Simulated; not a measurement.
**V_Zn in ZnO (P6_3mc), charge −2**

One charge state (−2) of a vacancy in ZnO (P6_3mc), run in a cell of 32 host atoms with 1 Zn taken out.

Main program and level: unnamed code; plane-wave PAW DFT, r2SCAN; relaxation and single points of a defect supercell at fixed charge in a uniform background.

### Step 1. The starting structure

The cell holds 31 atoms: 15 Zn and 16 O. Cell: a = 6.470 Å, b = 6.470 Å, c = 10.424 Å, α = 90.0°, β = 90.0°, γ = 120.0°. It derives from ZnO (space group P6_3mc). Nearest the centre at fractional (0.667, 0.333, 0.500): O3 at 1.97 Å, O26 at 1.97 Å, O19 at 1.97 Å, O23 at 1.98 Å, Zn5 at 3.21 Å, Zn28 at 3.21 Å, Zn21 at 3.21 Å, Zn1 at 3.21 Å. The cell carries charge −2.

Structure file:

```xyz
31
Lattice="6.4698 0.0000 0.0000 -3.2349 5.6030 0.0000 0.0000 0.0000 10.4244" Properties=species:S:1:pos:R:3 pbc="T T T"
Zn    1.6174    0.9338    2.6083
Zn    0.0000    1.8677    0.0022
O     1.6174    0.9338    4.5862
O     0.0000    1.8677    1.9801
Zn    1.6174    0.9338    7.8205
Zn    0.0000    1.8677    5.2144
O     1.6174    0.9338    9.7984
O     0.0000    1.8677    7.1923
Zn    0.0000    3.7353    2.6083
Zn   -1.6174    4.6692    0.0022
O     0.0000    3.7353    4.5862
O    -1.6174    4.6692    1.9801
Zn    0.0000    3.7353    7.8205
Zn   -1.6174    4.6692    5.2144
O     0.0000    3.7353    9.7984
O    -1.6174    4.6692    7.1923
Zn    4.8523    0.9338    2.6083
Zn    3.2349    1.8677    0.0022
O     4.8523    0.9338    4.5862
O     3.2349    1.8677    1.9801
Zn    4.8523    0.9338    7.8205
O     4.8523    0.9338    9.7984
O     3.2349    1.8677    7.1923
Zn    3.2349    3.7353    2.6083
Zn    1.6174    4.6692    0.0022
O     3.2349    3.7353    4.5862
O     1.6174    4.6692    1.9801
Zn    3.2349    3.7353    7.8205
Zn    1.6174    4.6692    5.2144
O     3.2349    3.7353    9.7984
O     1.6174    4.6692    7.1923
```

The host's dielectric constants go in as inputs: (5.30, 5.30, 5.34) for the electrons alone, (10.07, 10.07, 10.93) with the ions, from a response run on this crystal (DFPT, PBEsol) at that run's own cell.

The cell's shortest repeat is 6.5 Å.

### Step 2. Relaxation, r2SCAN

Random displacements of about 0.05 Å break the site symmetry at the start, so that the relaxation can reach a distorted minimum if there is one. Forces are taken at one point at (¼, ¼, ¼). The cell holds 2 electrons more than the neutral one, with a uniform background that keeps it neutral on the whole.

File qm2.relax/input.yaml:

```yaml
crystal:
  lattice:
    - [3.23489549, 0.0, 0.0]
    - [-1.61744775, 2.80150168, 0.0]
    - [0.0, 0.0, 5.2122085]
  atoms:
    - { symbol: Zn, position: [0.66666667, 0.33333333, 0.50041752] }
    - { symbol: Zn, position: [0.33333333, 0.66666667, 0.00041752] }
    - { symbol: O, position: [0.66666667, 0.33333333, 0.87989248] }
    - { symbol: O, position: [0.33333333, 0.66666667, 0.37989248] }
  supercell: [2, 2, 2]
  defects: [{ vacancy: 21 }]
total_charge: -2
basis:
  ecutwfc: 500
  xc_grid: 2
hamiltonian:
  xc: r2scan
  pseudopotentials: { kind: paw, paw: { folder: soft_1 } }
kpoints:
  mp_grid: { grid: [1, 1, 1], shift: [0.25, 0.25, 0.25] }
scf:
  occupations: { method: fixed }
  max_iter: 60
output:
  forces: true
  charged_corrections: { epsilon: [5.3, 5.3, 5.34], static_epsilon: [10.07, 10.07, 10.93] }
relax:
  f_tol: 0.02
  max_steps: 80
  random_displacement: { amplitude: 0.05, seed: 9296 }
checkpoint:
  write: "../qm2.relax.run"
  compress: false
  write_wavefunctions: true
  write_every: 100000
```

Launch:

```sh
$ dft run input.yaml --threads 4 --pin off --max-ram 7536MiB --backend cpu --events-out ev --progress --plain --runs-dir out
```

Numbers of over 12 decimals in the logs are rounded to 6 here.

What it wrote:

```text
[... repeated set-up lines and file paths are left out, and long positions are rounded to six places ...]
Engine: dft, x86_64-unknown-linux-gnu
Pseudopotentials: kind: paw
Pseudopotential: Zn, paw, valence charge 12, recommended cutoff 500 eV (meta_gga), soft_1/Zn.paw
Pseudopotential: O, paw, valence charge 6, recommended cutoff 500 eV (meta_gga), soft_1/O.paw
Functional definition: r2SCAN
  parameter k0 = 0.174
  parameter k1 = 0.065
  parameter a1 = 4.9479
  exchange = r2scan_x(k0 = k0, k1 = k1, a1 = a1)
  correlation = r2scan_c
Crystal: 31 atoms, lattice volume = 377.888 Å³
Basis set: ecut = 500 eV, 9573 PW (Γ), exchange–correlation on 96×96×160 points (8 copies of the dense FFT grid, shifted against one another)
Bands: 170, of which v1, the nominal top of the filled ones, is band 139 counted from 1 (138 counted from 0)
Symmetry: 1 space group operations
k-points: 1
Non-local potential: Zn, projectors of the file, l = 0: 2, l = 1: 2, l = 2: 3, l = 3: 1
Non-local potential: O, projectors of the file, l = 0: 2, l = 1: 2, l = 2: 1
PAW form: soft (Blöchl's): semilocal exchange-correlation on the pseudo side does not see the compensation charge
PAW frozen core: Zn, regenerated for the run's functional (the file was generated under x = pbe(κ = 0.804, μ = 0.219515), c = pbe(β = 0.066725))
PAW frozen core: O, regenerated for the run's functional (the file was generated under x = pbe(κ = 0.804, μ = 0.219515), c = pbe(β = 0.066725))
PAW one-centre angular grid: Zn, 590 points (default); XC on 160 Gauss nodes
PAW one-centre angular grid: O, 302 points (default); XC on 160 Gauss nodes
Initial density: superposition of atomic densities (chi_scale 0.1, normalization cell, long waves kept (reshape's long-wave potential 0.59 eV rms))
Initial wavefunctions: pseudopotential atomic-orbital guess
Functional: x = r2scan, c = r2scan; τ floored in thin density (d = 2e-4 eV/Å³)
SCF iter   1: F=—  HF=-58977.229460 eV  |F-HF|=—  |Δ(HF+E_count)|=         —  Δρ=9.40e-2  dr2=1.71e1  dr2_τ=6.08e-1  ethr=3.10e-3  ⟨swp⟩=5.0  Hψ=631  notcnv=0  defer=29
preconditioner: auto → Resta (q_TF=auto, 2.592 Å⁻¹)  ε∞=5.8  [insulator: Δε(μ)=2.959 eV  Ē_g=14.482 eV  n_scr=110 (ndim 8)  ℏωp=31.8 eV  f_vac=0.018  ε∞_Penn≈5.8]
SCF iter   2: F=—  HF=-58974.791420 eV  |F-HF|=—  |Δ(HF+E_count)|=    2.44e0  Δρ=2.61e-2  dr2=2.15e0  dr2_τ=1.18e-1  ethr=3.10e-3  ⟨swp⟩=2.0  Hψ=313  notcnv=0  defer=27
SCF iter   3: F=—  HF=-58974.837513 eV  |F-HF|=—  |Δ(HF+E_count)|=   4.61e-2  Δρ=1.90e-2  dr2=1.05e0  dr2_τ=3.08e-2  ethr=7.73e-4  ⟨swp⟩=2.0  Hψ=282  notcnv=0  defer=29
SCF iter   4: F=—  HF=-58974.852810 eV  |F-HF|=—  |Δ(HF+E_count)|=   1.53e-2  Δρ=6.16e-3  dr2=8.23e-2  dr2_τ=3.82e-3  ethr=3.79e-4  ⟨swp⟩=3.0  Hψ=270  notcnv=0  defer=29
SCF iter   5: F=—  HF=-58974.886208 eV  |F-HF|=—  |Δ(HF+E_count)|=   3.34e-2  Δρ=3.72e-3  dr2=4.77e-2  dr2_τ=4.34e-3  ethr=2.96e-5  ⟨swp⟩=2.0  Hψ=327  notcnv=0  defer=29
SCF iter   6: F=—  HF=-58974.873478 eV  |F-HF|=—  |Δ(HF+E_count)|=   1.27e-2  Δρ=9.13e-4  dr2=2.55e-3  dr2_τ=3.43e-5  ethr=1.71e-5  ⟨swp⟩=2.0  Hψ=283  notcnv=0  defer=29
SCF iter   7: F=—  HF=-58974.875004 eV  |F-HF|=—  |Δ(HF+E_count)|=   1.53e-3  Δρ=5.23e-4  dr2=9.50e-4  dr2_τ=5.50e-5  ethr=9.18e-7  ⟨swp⟩=2.0  Hψ=284  notcnv=0  defer=29
SCF iter   8: F=—  HF=-58974.874863 eV  |F-HF|=—  |Δ(HF+E_count)|=   1.41e-4  Δρ=2.52e-4  dr2=2.35e-4  dr2_τ=1.37e-5  ethr=3.42e-7  ⟨swp⟩=2.0  Hψ=270  notcnv=0  defer=29
SCF iter   9: F=—  HF=-58974.874828 eV  |F-HF|=—  |Δ(HF+E_count)|=   3.54e-5  Δρ=8.14e-5  dr2=1.92e-5  dr2_τ=8.51e-7  ethr=8.47e-8  ⟨swp⟩=2.0  Hψ=278  notcnv=0  defer=29
SCF iter  10: F=—  HF=-58974.874837 eV  |F-HF|=—  |Δ(HF+E_count)|=   9.29e-6  Δρ=6.77e-5  dr2=1.08e-5  dr2_τ=6.84e-7  ethr=3.60e-9  ⟨swp⟩=5.0  Hψ=580  notcnv=0
SCF iter  11: F=-58974.874833 eV  HF=-58974.874833 eV  |F-HF|=3.54e-8  |Δ(HF+E_count)|=   3.89e-6  Δρ=1.41e-5  dr2=7.27e-7  dr2_τ=3.01e-8  ethr=3.60e-9  ⟨swp⟩=4.0  Hψ=539  notcnv=0
SCF 1 converged in 11 iterations: F = -58974.874833 eV  dr2 = 7.27e-7
  greatest PAW one-centre occupation: 0.988 electrons in one spin orbital (limit 2), on the Zn atom at site 4 (counted from 0), in its partial waves of l = 2
relax step   1: F+E_penalty+E_count = -58974.87483332 eV  Δ(F+E_penalty+E_count) = +0.000e0 eV  max|allowed force component| = 2.274e0 eV/Å  Δτ_max = 0.0000 Å  (11 SCF iters, dr2 threshold 1.00e-5 eV, accepted)
[... the SCF cycles and remarks between the steps are left out from here to the last step ...]
relax step   2: F+E_penalty+E_count = -58975.64366901 eV  Δ(F+E_penalty+E_count) = -7.688e-1 eV  max|allowed force component| = 1.311e0 eV/Å  Δτ_max = 0.1070 Å  (7 SCF iters, dr2 threshold 1.00e-4 eV, accepted)
relax step   3: F+E_penalty+E_count = -58976.01170695 eV  Δ(F+E_penalty+E_count) = -3.680e-1 eV  max|allowed force component| = 2.307e-1 eV/Å  Δτ_max = 0.2000 Å  (7 SCF iters, dr2 threshold 1.00e-4 eV, accepted)
relax step   4: F+E_penalty+E_count = -58976.02196014 eV  Δ(F+E_penalty+E_count) = -1.025e-2 eV  max|allowed force component| = 1.364e-1 eV/Å  Δτ_max = 0.0852 Å  (8 SCF iters, dr2 threshold 3.33e-6 eV, accepted)
relax step   5: F+E_penalty+E_count = -58976.03518054 eV  Δ(F+E_penalty+E_count) = -1.322e-2 eV  max|allowed force component| = 1.806e-2 eV/Å  Δτ_max = 0.0392 Å  (7 SCF iters, dr2 threshold 1.16e-6 eV, accepted)
iter 1 solved again at ethr=1.67e-10 eV; its pass at ethr=3.10e-3 eV (dr2=4.64e-7 eV) is discarded
SCF iter   1: F=—  HF=-58976.035180 eV  |F-HF|=—  |Δ(HF+E_count)|=         —  Δρ=1.19e-5  dr2=4.64e-7  dr2_τ=1.94e-8  ethr=1.67e-10  ⟨swp⟩=1.0  Hψ=432  notcnv=0  defer=24
SCF iter   2: F=—  HF=-58976.035181 eV  |F-HF|=—  |Δ(HF+E_count)|=   1.13e-7  Δρ=6.94e-6  dr2=2.31e-7  dr2_τ=6.19e-9  ethr=1.67e-10  ⟨swp⟩=3.0  Hψ=274  notcnv=0  defer=24
SCF iter   3: F=-58976.035181 eV  HF=-58976.035181 eV  |F-HF|=6.60e-8  |Δ(HF+E_count)|=   6.91e-8  Δρ=4.54e-6  dr2=7.26e-8  dr2_τ=3.06e-9  ethr=3.60e-11  ⟨swp⟩=2.0  Hψ=585  notcnv=0
SCF 6 converged in 3 iterations: F = -58976.035181 eV  dr2 = 7.26e-8
relax step   6: F+E_penalty+E_count = -58976.03518061 eV  Δ(F+E_penalty+E_count) = -7.399e-8 eV  max|allowed force component| = 1.814e-2 eV/Å  Δτ_max = 0.0000 Å  (3 SCF iters, accepted)
NSCF: frozen V_eff on 1 k-points
the band table was solved once a step of the walk had ended and its energy, with any forces and stress, was formed, with the checks that follow a solve (788 applications of the Hamiltonian). They found nothing against the state; [...]
iter 1 solved again at ethr=2.61e-11 eV; its pass at ethr=3.10e-3 eV (dr2=7.25e-8 eV) is discarded
SCF iter   1: F=—  HF=-58976.035181 eV  |F-HF|=—  |Δ(HF+E_count)|=         —  Δρ=4.54e-6  dr2=7.25e-8  dr2_τ=3.06e-9  ethr=2.61e-11  ⟨swp⟩=1.0  Hψ=474  notcnv=0
SCF iter   2: F=-58976.035181 eV  HF=-58976.035181 eV  |F-HF|=9.72e-9  |Δ(HF+E_count)|=   1.67e-8  Δρ=1.62e-6  dr2=2.37e-8  dr2_τ=6.42e-10  ethr=2.61e-11  ⟨swp⟩=4.0  Hψ=538  notcnv=0
SCF 7 converged in 2 iterations: F = -58976.035181 eV  dr2 = 2.37e-8
NSCF: frozen V_eff on 1 k-points
the band table was solved once a step of the walk had ended and its energy, with any forces and stress, was formed, with the checks that follow a solve (562 applications of the Hamiltonian). They found nothing against the state; [...]
SCF converged after 2 iterations
Free energy (F): -58976.035181 eV
Harris-Foulkes:  -58976.035181 eV  (|F-HF|=9.72e-9)
Internal energy: -58976.035181 eV  (E = F + TS)
E sigma→0 (E₀):  -58976.035181 eV
Fermi energy:    6.657565 eV
--- Per-component energies (eV) ---
  E_band       = 177.884857
  E_kinetic    = 4914.506626
  E_local      = -35071.228614  (includes V_loc(G=0)·N_el)
  E_nonlocal   = 13321.122161
  E_hartree    = 13308.086447
  E_xc         = -2189.440653
  E_vxc        = -2412.673650  (∫ρ·V_xc dr)
  E_paw        = -31424.085528  (= ΣΔE_a)
  E_vpaw       = -7333.606722  (= ΣTr[D̂ρ^β])
  E_aug_tail   = 0.005208  (compensation charges beyond the density's cutoff)
  E_vtau       = 143.582965  (kinetic-family band-sum trace: ∫τ·v_τ [+ j·A + Jᵃ·Aᵃ] dr)
  E_ewald      = -21831.750517
  E_core_change = -3.250311  (= ΣΔE_core)
  E_smearing   = -0.000000  (= −TS)
  E_closure    = -0.000000  (closes the sum)
  E_deformation_potential = -27.013974  (in the stress; not in F)
  Σ components = -58976.035181   (vs F -58976.035181, Δ=0.00e0)
--- Forces (eV/Å), atoms counted from 1 ---
  atom   1  Zn     0.01046650    -0.00517503    -0.00506129
  atom   2  Zn     0.00429835     0.01132122     0.01643685
  atom   3  O     -0.00418827    -0.00411288     0.00648712
  atom   4  O     -0.00923506     0.00556201    -0.01356227
  atom   5  Zn    -0.00585531     0.00386385     0.00386862
  atom   6  Zn     0.01030622    -0.00599793     0.00407526
  atom   7  O      0.00730780     0.00616509     0.00095994
  atom   8  O      0.00196732     0.00055769     0.00542573
  atom   9  Zn     0.00563880    -0.00462437     0.01827346
  atom  10  Zn     0.00835784    -0.00900121     0.01154976
  atom  11  O     -0.00466937     0.00064785    -0.01273809
  atom  12  O     -0.00347832     0.00117952    -0.00827088
  atom  13  Zn    -0.00804270     0.00361836    -0.00785777
  atom  14  Zn    -0.00101378     0.01118662    -0.00747874
  atom  15  O      0.00022052    -0.00231218    -0.00059202
  atom  16  O      0.00308572     0.00142533     0.00942011
  atom  17  Zn     0.00255633     0.00377911     0.00330789
  atom  18  Zn     0.00658376     0.00091000    -0.00718196
  atom  19  O     -0.00536777    -0.00451114    -0.00410280
  atom  20  O     -0.00638211     0.00445972    -0.01184982
  atom  21  Zn    -0.00401865     0.00016219     0.00592246
  atom  22  O     -0.01201828     0.00398009    -0.01064711
  atom  23  O      0.01106563    -0.00301738     0.00486592
  atom  24  Zn     0.00599242    -0.00056299     0.00980563
  atom  25  Zn    -0.00103531    -0.00731428     0.01336444
  atom  26  O     -0.00127784    -0.00625936    -0.01156897
  atom  27  O     -0.00573736    -0.00303589    -0.01127497
  atom  28  Zn    -0.00668727     0.00030666    -0.00721610
  atom  29  Zn     0.00227267     0.00672015    -0.00112214
  atom  30  O     -0.00139112    -0.00803431     0.00241459
  atom  31  O     -0.00072318    -0.00052325     0.00836528
  max |Σ_I F_I| component: 4.02e-3 eV/Å
--- Charged-cell corrections in eV (Makov–Payne, q = -2.000 e, ε = [10.070, 10.070, 10.930]) ---
  F (periodic)     = -58976.035181  (uncorrected; the corrections below are reported, never added to it)
  E_corr1          = +0.994190  (monopole, q²α_M/2ε̄L, of the cell on which ε is isotropic)
  F Makov-Payne    = -58975.040990  (F + E_corr1; no measured alignment; for a localised charge, not one spread in a band: unchecked)
  no potential alignment in this run, which stands beside a crystal: run the host's input off dft write-host-input, and read the two finished runs by dft place-levels (neither reads a slab, a wire or a sheet, whose cell leaves a vacuum)
--- Band table (eV) ---
  k-point 0: bands = ["-12.8314", "-12.6316", "-12.5771", "-12.5330", [... 162 left out ...] "16.2116", "16.3740", "16.5939", "16.9002"]
--- Relaxed structure (6 steps of the walk, 6 accepted, 0 SCFs on fresh bases) ---
  F+E_penalty+E_count = -58976.03518061 eV   max|allowed force component| = 1.814e-2 eV/Å
  atoms:
    - { symbol: Zn, position: [0.342534, 0.167312, 0.259068] }
    - { symbol: Zn, position: [0.163193, 0.332123, 0.000685] }
    - { symbol: O, position: [0.319465, 0.161200, 0.439583] }
    - { symbol: O, position: [0.167953, 0.331577, 0.189042] }
    - { symbol: Zn, position: [0.336476, 0.165132, 0.741409] }
    - { symbol: Zn, position: [0.160137, 0.328016, 0.494409] }
    - { symbol: O, position: [0.326218, 0.164043, 0.939653] }
    - { symbol: O, position: [0.167255, 0.332372, 0.690869] }
    - { symbol: Zn, position: [0.334136, 0.663573, 0.252276] }
    - { symbol: Zn, position: [0.162882, 0.834860, 0.000905] }
    - { symbol: O, position: [0.331134, 0.666530, 0.441124] }
    - { symbol: O, position: [0.167384, 0.830484, 0.189167] }
    - { symbol: Zn, position: [0.334216, 0.663461, 0.747397] }
    - { symbol: Zn, position: [0.161032, 0.835594, 0.495991] }
    - { symbol: O, position: [0.331203, 0.666349, 0.939797] }
    - { symbol: O, position: [0.166972, 0.830188, 0.692300] }
    - { symbol: Zn, position: [0.831836, 0.165698, 0.257479] }
    - { symbol: Zn, position: [0.663627, 0.333508, -0.009086] }
    - { symbol: O, position: [0.835056, 0.162613, 0.439070] }
    - { symbol: O, position: [0.667272, 0.330214, 0.182543] }
    - { symbol: Zn, position: [0.833024, 0.164795, 0.742037] }
    - { symbol: O, position: [0.833839, 0.163821, 0.940000] }
    - { symbol: O, position: [0.667120, 0.330607, 0.716202] }
    - { symbol: Zn, position: [0.830352, 0.655068, 0.258774] }
    - { symbol: Zn, position: [0.665201, 0.834401, 0.000708] }
    - { symbol: O, position: [0.835931, 0.677925, 0.439429] }
    - { symbol: O, position: [0.666154, 0.829900, 0.189014] }
    - { symbol: Zn, position: [0.832270, 0.661155, 0.742009] }
    - { symbol: Zn, position: [0.669435, 0.837294, 0.494533] }
    - { symbol: O, position: [0.833431, 0.671249, 0.939931] }
    - { symbol: O, position: [0.665433, 0.830536, 0.690929] }
```

Elapsed: 28 s, on 4 threads of AMD EPYC 7B13 (Zen 3), shared host; peak memory 0.95 GiB.

Step by step:

| step | energy less that of the first step (eV) | largest force component (eV/Å) |
| --- | --- | --- |
| 1 | 0.0000 | 2.2739 |
| 2 | -0.7688 | 1.3115 |
| 3 | -1.1369 | 0.2307 |
| 4 | -1.1471 | 0.1364 |
| 5 | -1.1603 | 0.0181 |
| 6 | -1.1603 | 0.0181 |

The atoms that moved most (Å, from the sites as typed, ahead of the random displacement, the mean shift of all atoms taken out):

| atom | dx | dy | dz | length |
| --- | --- | --- | --- | --- |
| O23 | 0.014 | -0.007 | 0.275 | 0.276 |
| Zn1 | 0.059 | 0.012 | 0.094 | 0.112 |
| Zn24 | 0.020 | -0.057 | 0.091 | 0.109 |
| Zn18 | -0.018 | 0.009 | -0.095 | 0.097 |
| Zn5 | 0.027 | 0.000 | -0.090 | 0.094 |
| Zn28 | 0.013 | -0.023 | -0.084 | 0.088 |
| Zn21 | 0.006 | -0.002 | -0.083 | 0.084 |
| O20 | 0.016 | -0.009 | -0.075 | 0.078 |

Final coordinates:

```xyz
31
Lattice="6.4698 0.0000 0.0000 -3.2349 5.6030 0.0000 0.0000 0.0000 10.4244" Properties=species:S:1:pos:R:3 pbc="T T T"
Zn    1.6749    0.9375    2.7006
Zn   -0.0186    1.8609    0.0071
O     1.5454    0.9032    4.5824
O     0.0140    1.8578    1.9707
Zn    1.6427    0.9252    7.7288
Zn   -0.0250    1.8379    5.1539
O     1.5799    0.9191    9.7953
O     0.0069    1.8623    7.2019
Zn    0.0152    3.7180    2.6298
Zn   -1.6469    4.6777    0.0094
O    -0.0138    3.7346    4.5985
O    -1.6036    4.6532    1.9720
Zn    0.0161    3.7174    7.7912
Zn   -1.6612    4.6818    5.1704
O    -0.0128    3.7336    9.7968
O    -1.6053    4.6515    7.2168
Zn    4.8458    0.9284    2.6841
Zn    3.2147    1.8686   -0.0947
O     4.8766    0.9111    4.5770
O     3.2489    1.8502    1.9029
Zn    4.8564    0.9233    7.7353
O     4.8648    0.9179    9.7989
O     3.2466    1.8524    7.4660
Zn    3.2531    3.6703    2.6976
Zn    1.6045    4.6752    0.0074
O     3.2153    3.7984    4.5808
O     1.6252    4.6499    1.9704
Zn    3.2458    3.7045    7.7350
Zn    1.6225    4.6914    5.1552
O     3.2207    3.7610    9.7982
O     1.6185    4.6535    7.2025
```

The largest force component ends at 0.0181 eV/Å, within the tolerance of 0.02 eV/Å. The energy fell by 1.16 eV, counted from the randomly displaced start.

The atoms nearest to the centre after the run:

| atom | distance (Å) |
| --- | --- |
| O19 | 2.004 |
| O26 | 2.032 |
| O3 | 2.045 |
| O23 | 2.252 |
| Zn24 | 3.096 |
| Zn1 | 3.101 |
| Zn28 | 3.119 |
| Zn5 | 3.122 |
| Zn21 | 3.143 |
| Zn17 | 3.143 |

[end of part 1 of 2]

[Logs are printed without paths, hosts, clocks, repeated set-up lines and the standing remarks that a program may print on its own settings, such as how far it seeks lower states.]

[Hosts, paths, dates, database ids (printed as entryN), source tags and the programs' standing remarks are cut or masked in the printed files.]

[A defect's name tells the site on which it was built; relaxed atoms can leave that site.]

[For some hosts the program warned that the k-mesh of the response run may be too coarse for force constants and the static dielectric constant; such warnings are not shown here.]
